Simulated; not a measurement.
# The substitutional impurity Cs_Mg in MgF2 (P4_2/mnm) at charge 0, part 2 of 2

How does the lattice of MgF2 (P4_2/mnm) respond to Cs_Mg at charge 0, and which states lie at the filling edge? The model is a cell of 72 host atoms with 1 Mg taken out and 1 Cs put in.

Plane-wave PAW DFT, PBEsol; relaxation and single points of a defect supercell.

So far: Starting point; Geometry, PBEsol.

## (3) Single point on the relaxed structure

Level of this step: plane-wave PAW DFT, PBEsol; single point of a neutral defect supercell on the structure relaxed with PBEsol; PAW set soft_1.

Defect states can disperse in a cell of this size, so the energy is taken again at a 2×2×2 shifted mesh, on the relaxed structure. This run also reports how far each state near the gap is spread, and the spin density at the nuclei.

The sampling is now a 2×2×2 shifted mesh.

q0_M1.point/input.yaml reads:

```yaml
crystal:
  checkpoint: "../q0_M1.relax.run"
  host: checkpoint
basis:
  ecutwfc: 420
  xc_grid: 2
hamiltonian:
  xc: pbesol
  pseudopotentials: { kind: paw, paw: { folder: soft_1 }, xc_functional: pbe }
kpoints:
  mp_grid: { grid: [2, 2, 2], shift: [0.5, 0.5, 0.5] }
magnetization:
  spin_polarized: true
  initial_magnetization: 1
  spin_locking: { lock_magnetization: hard }
scf:
  occupations: { method: fermi_dirac, width: 0.01 }
  max_iter: 60
output:
  forces: true
  eigenvalues: true
  charged_corrections:
    epsilon: [2.03, 2.03, 2.06]
    static_epsilon: [5.73, 5.73, 4.84]
    defect_position: [0.5, 0.5, 0.666667]
  eigenstates: { localisation: true }
  populations: true
  efg: {}
checkpoint:
  read: "../q0_M1.relax.run"
  write: "../q0_M1.point.run"
  compress: false
  write_wavefunctions: false
  write_every: 100000
```

Launch:

```
$ dft run input.yaml --threads 4 --pin off --max-ram 15073MiB --backend cpu --events-out ev --progress --plain --runs-dir out
```

Numbers of over 12 decimals in the logs are rounded to 6 here.

Log:

```text
[...]
crystal.checkpoint: the structure is that of <dir>, a `relax` run, at its step 13: its result, under pbesol at a charge of 0 e; 72 atoms read, 0 with a starting moment; crystal.structure_sha256 for this input is
Cs: output.efg is read without spin–orbit coupling, which moves field gradients at and beside such atoms by some per cent and up to a factor of two; PAW files take it under magnetization.noncollinear and magnetization.spin_orbit
[...]
Crystal: 72 atoms, lattice volume = 791.292 Å³
Basis set: ecut = 420 eV, 15483 PW (Γ), exchange–correlation on 128×128×128 points (8 copies of the dense FFT grid, shifted against one another)
Bands: 360, of which v1, the nominal top of the filled ones, is band 288 counted from 1 (287 counted from 0)
Symmetry: 1 space group operations
[...]
k-points: 4 of 8 (time reversal used)
[...]
Stability of the state it starts from, as read at its close in the collinear treatment: not read negative (Ritz values of 1 − χ₀K, real part plus size of imaginary part, from 0.99 to 1.0, by its mixing steps under no symmetry); [...]
Starting moments: Σ|m| = 1 μB on 72 of 72 sites; this step starts from the density that it was given
[...]
iter 1 solved again at ethr=6.74e-8 eV; its pass at ethr=3.10e-3 eV (dr2=3.87e-4 eV) is discarded
[...]
SCF iter   7: F=-88096.131457 eV  HF=-88096.131457 eV  |F-HF|=7.28e-11  |Δ(HF+E_count)|=   8.67e-9  Δρ=3.26e-7 (↑2.56e-7 ↓3.26e-7)  dr2=1.74e-9  dr2_m=1.87e-10  M=1.000 μB ∫|m|=1.085 μB  ethr=1.24e-11  ⟨swp⟩=3.0  Hψ=6776  notcnv=0
SCF 1 converged in 7 iterations: F = -88096.131457 eV  dr2 = 1.74e-9
[...]
SCF converged after 7 iterations
[...]
Magnetization: 1.0000 μB (288.0000 up, 287.0000 down)
Absolute magnetization: 1.0840 μB (∫|ρ↑−ρ↓|, with the PAW one-centre terms)
[...]
Per-site moments (μB) at R_I (Å): [(-7.200904417830795e-6, 0.811972), (2.206108965246265e-6, 0.810967), (-1.393198641172463e-5, 0.829230), [... 69 left out ...]
Free energy (F): -88096.131457 eV
[...]
Internal energy: -88096.131457 eV  (E = F + TS)
E sigma→0 (E₀):  -88096.131457 eV
Fermi energy:    3.289839 (↑ 6.595729, ↓ 3.289809) eV
[...]
--- Forces (eV/Å), atoms counted from 1 ---
  atom   1  Mg    -0.00124561     0.00135142     0.00140984
  atom   2  Mg     0.00169543     0.00014393     0.00133130
  [... 12 atoms left out ...]
  atom  15  F     -0.00315921    -0.00342884     0.00331682
  [... 12 atoms left out ...]
  atom  28  F     -0.00267157     0.00104182    -0.00043729
  [... 4 atoms left out ...]
  atom  33  F      0.00015210     0.00115171    -0.00092002
  atom  34  F      0.00056737    -0.00020528    -0.00198794
  [... 13 atoms left out ...]
  atom  48  F      0.00492066    -0.00385617     0.00202369
  [... 5 atoms left out ...]
  atom  54  F      0.00192692    -0.00298991    -0.00121379
  [... 1 atom left out ...]
  atom  56  Mg    -0.00303399     0.00362551     0.00037260
  [... 5 atoms left out ...]
  atom  62  Mg    -0.00343680     0.00245792    -0.00512175
  [... 5 atoms left out ...]
  atom  68  Cs    -0.00322826     0.00557078     0.00286569
  [... 2 atoms left out ...]
  atom  71  F      0.00215503     0.00261135    -0.00213826
  [... 1 atom left out ...]
  max |Σ_I F_I| component: 2.25e-5 eV/Å
--- PAW observables at the nuclei: V_zz in 10²¹ V/m², potentials from the cell's mean, atoms counted from 1 ---
  [... 28 lines on atoms farther from the defect left out ...]
  atom  15  F  V_zz =    +3.686958   η = 0.7932   by run symmetry: allowed
            electrostatic potential = -736.418887 V   contact ρ = 3115.880807 e/Å³   contact ρ_s (e/Å³): all electrons +0.068459, valence +0.183778
  [... 24 lines on atoms farther from the defect left out ...]
  atom  28  F  V_zz =    -7.817981   η = 0.6990   by run symmetry: allowed
[...]
atom  33  F  V_zz =    -4.278778   η = 0.1452   by run symmetry: allowed
[...]
atom  34  F  V_zz =    -7.914135   η = 0.7251   by run symmetry: allowed
[...]
atom  48  F  V_zz =    -5.141474   η = 0.9365   by run symmetry: allowed
[...]
atom  54  F  V_zz =    -5.105653   η = 0.9582   by run symmetry: allowed
[...]
atom  56  Mg V_zz =    -0.962815   η = 0.5140   by run symmetry: allowed
[...]
atom  62  Mg V_zz =    -0.950136   η = 0.5259   by run symmetry: allowed
[...]
atom  68  Cs V_zz =   +84.136465   η = 0.0140   by run symmetry: allowed
[...]
atom  71  F  V_zz =    +3.699774   η = 0.7824   by run symmetry: allowed
[...]
--- Band table (eV; the first three rows and the last of 8) ---
[...]
[... further k-points left out ...]
--- Löwdin populations: 72 sites ---
  site symbol       q [e]    m [muB]
     0     Mg      8.3446    -0.0000
     1     Mg      8.3437    -0.0000
  [... 12 atoms left out ...]
    14      F      7.7367     0.0620
  [... 12 atoms left out ...]
    27      F      7.6434     0.1836
  [... 4 atoms left out ...]
    32      F      7.7697     0.0009
    33      F      7.6403     0.1874
  [... 13 atoms left out ...]
    47      F      7.7399     0.0618
  [... 5 atoms left out ...]
    53      F      7.7408     0.0608
  [... 1 atom left out ...]
    55     Mg      8.3459    -0.0006
  [... 5 atoms left out ...]
    61     Mg      8.3458    -0.0006
  [... 5 atoms left out ...]
    67     Cs      7.8236     0.2986
  [... 2 atoms left out ...]
    70      F      7.7386     0.0597
  [... 1 atom left out ...]
  spilling = 0.004393 (of n_electrons = 575.000000)
```

Elapsed: 2.8 min, on 4 threads of Arm Neoverse V2, shared host; peak memory 5.4 GiB.

In the SCF lines HF is the Harris–Foulkes energy and dr2 the Hartree energy of the density residual, in eV; the loop may stop once dr2 is under the threshold and the program's other checks hold. Hψ counts applications of the Hamiltonian.

Under PBEsol at a 2×2×2 shifted mesh the largest force component on this structure is 0.01 eV/Å.

From eigenstates.tsv, first k-point; energies on the run's zero. The participation number counts the atoms that a state is spread over, of 72; bands count from 0.

```
spin  band  energy (eV)  occupation  participation  largest share on  share
down   281        2.266        1.00           21.2               F71   0.13
down   282        2.332        1.00           15.4               F48   0.16
down   283        2.378        1.00           13.0               F54   0.18
down   284        2.486        1.00           28.6               F54   0.09
down   285        2.869        1.00            8.3              Cs68   0.21
down   286        3.100        1.00            6.0               F15   0.23
down   287        3.471        0.00            6.3              Cs68   0.27
down   288       10.140        0.00           69.4               F18   0.02
down   289       11.300        0.00           54.4               F18   0.03
down   290       11.352        0.00           53.4                F3   0.04
down   291       11.533        0.00           55.4               F11   0.04
  up   282        2.300        1.00           19.4               F48   0.13
  up   283        2.342        1.00           13.6               F54   0.17
  up   284        2.457        1.00           28.8               F54   0.09
  up   285        2.692        1.00            9.3              Cs68   0.20
  up   286        2.902        1.00            8.7              Cs68   0.23
  up   287        3.047        1.00            7.1              Cs68   0.24
  up   288       10.135        0.00           69.4               F18   0.02
  up   289       11.294        0.00           54.4               F18   0.03
  up   290       11.346        0.00           53.5                F3   0.04
  up   291       11.528        0.00           55.4               F11   0.04
  up   292       12.223        0.00           44.5              Cs68   0.06
```

Under PBEsol at the first k-point of a 2×2×2 shifted mesh, the highest filled state is spin down, spread over 6 of 72 atoms, and the lowest empty one, 0.37 eV above it, is spin down, spread over 6 of 72 atoms.

Löwdin populations of the atoms near the centre, and their excess over far atoms of the same element, which can also hold differences between inequivalent host sites (the log counts sites from 0):

```csv
atom,distance from the centre (Å),electrons,excess
Cs68,0.53,7.824,-
F48,2.24,7.740,-0.034
F54,2.25,7.741,-0.033
F71,2.31,7.739,-0.035
F15,2.32,7.737,-0.037
F28,2.64,7.643,-0.131
F34,2.64,7.640,-0.134
Mg56,3.15,8.346,0.002
```

The largest moments in the atoms' spheres: Cs68 0.20, F34 0.18, F28 0.18, F48 0.06, F15 0.06, F54 0.06 μB.

Isotropic hyperfine couplings from the contact spin densities (Fermi contact term with core polarisation, no dipolar part), the largest:

```csv
atom,isotope,distance from the centre (Å),contact spin density (e/Å³),A (MHz)
F34,19F,2.64,0.192,119.4
F28,19F,2.64,0.188,117.3
F48,19F,2.24,0.0942,58.7
F54,19F,2.25,0.0916,57.1
F15,19F,2.32,0.0685,42.7
F71,19F,2.31,0.0662,41.3
Cs68,133Cs,0.53,-0.143,-12.5
F22,19F,4.77,0.0157,9.8
F21,19F,4.87,0.0115,7.2
F29,19F,4.87,0.0105,6.6
```

From the caveats of place-levels on the PBEsol run of this state at a 2×2×2 shifted mesh, each cut to its opening words:

- charge 0 (1 μB): its displacements don't fall off away from the defect: farther atoms stand 0.049 Å off the host's places

## (4) Outcome

| Property | Result |
| --- | --- |
| charge | 0 |
| total moment | 1.00 μB, locked in the input |
| energy gained in the first finished relaxation of this state as set up | 11.96 eV, from the randomly displaced start |
| largest displacement from the ideal sites | 0.69 Å |
| neighbours of Cs68 | F 2.36, F 2.36, F 2.44, F 2.45, F 2.60, F 2.60 Å |
| move of Cs68 off its site | 0.53 Å |
| highest filled state at the first k-point | spin down, spread over 6 of 72 atoms |
| lowest empty state at the first k-point | 0.37 eV above it, spin down, spread over 6 of 72 atoms |
| largest moment in an atom's sphere | 0.20 μB on Cs68; 1 other comes within a tenth of that |
| largest contact hyperfine coupling | 119 MHz (19F, F34) |

**Reading.** At charge 0 the cell relaxes by 11.96 eV from its start (a figure that depends in part on that start) in its first finished relaxation; after the last one (PBEsol) atoms stand up to 0.69 Å from the ideal sites; at the first k-point the highest filled state is spread over 6 of 72 atoms and the lowest empty one lies 0.37 eV above it. place-levels (PBEsol) holds charge 0 at 1 μB, and puts (+1/0) at 0.23 eV and (0/−1) at 1.40 eV above the valence top, with a gap of 6.89 eV. The energy fell by 11.963 eV from the randomly displaced start; against the sites as typed, F34 ends farthest off, by 0.69 Å, once the mean shift is taken out. Limits: PBEsol makes the gap too small and tends to spread out bound carriers; spin–orbit coupling, which can matter with heavy atoms, is left out.

[Logs are printed without paths, hosts, clocks, repeated set-up lines and the standing remarks that a program may print on its own settings, such as how far it seeks lower states.]

[Hosts, paths, dates, database ids (printed as entryN), source tags and the programs' standing remarks are cut or masked in the printed files.]

[A defect's name tells the site on which it was built; relaxed atoms can leave that site.]

[For some hosts the program warned that the k-mesh of the response run may be too coarse for force constants and the static dielectric constant; such warnings are not shown here.]
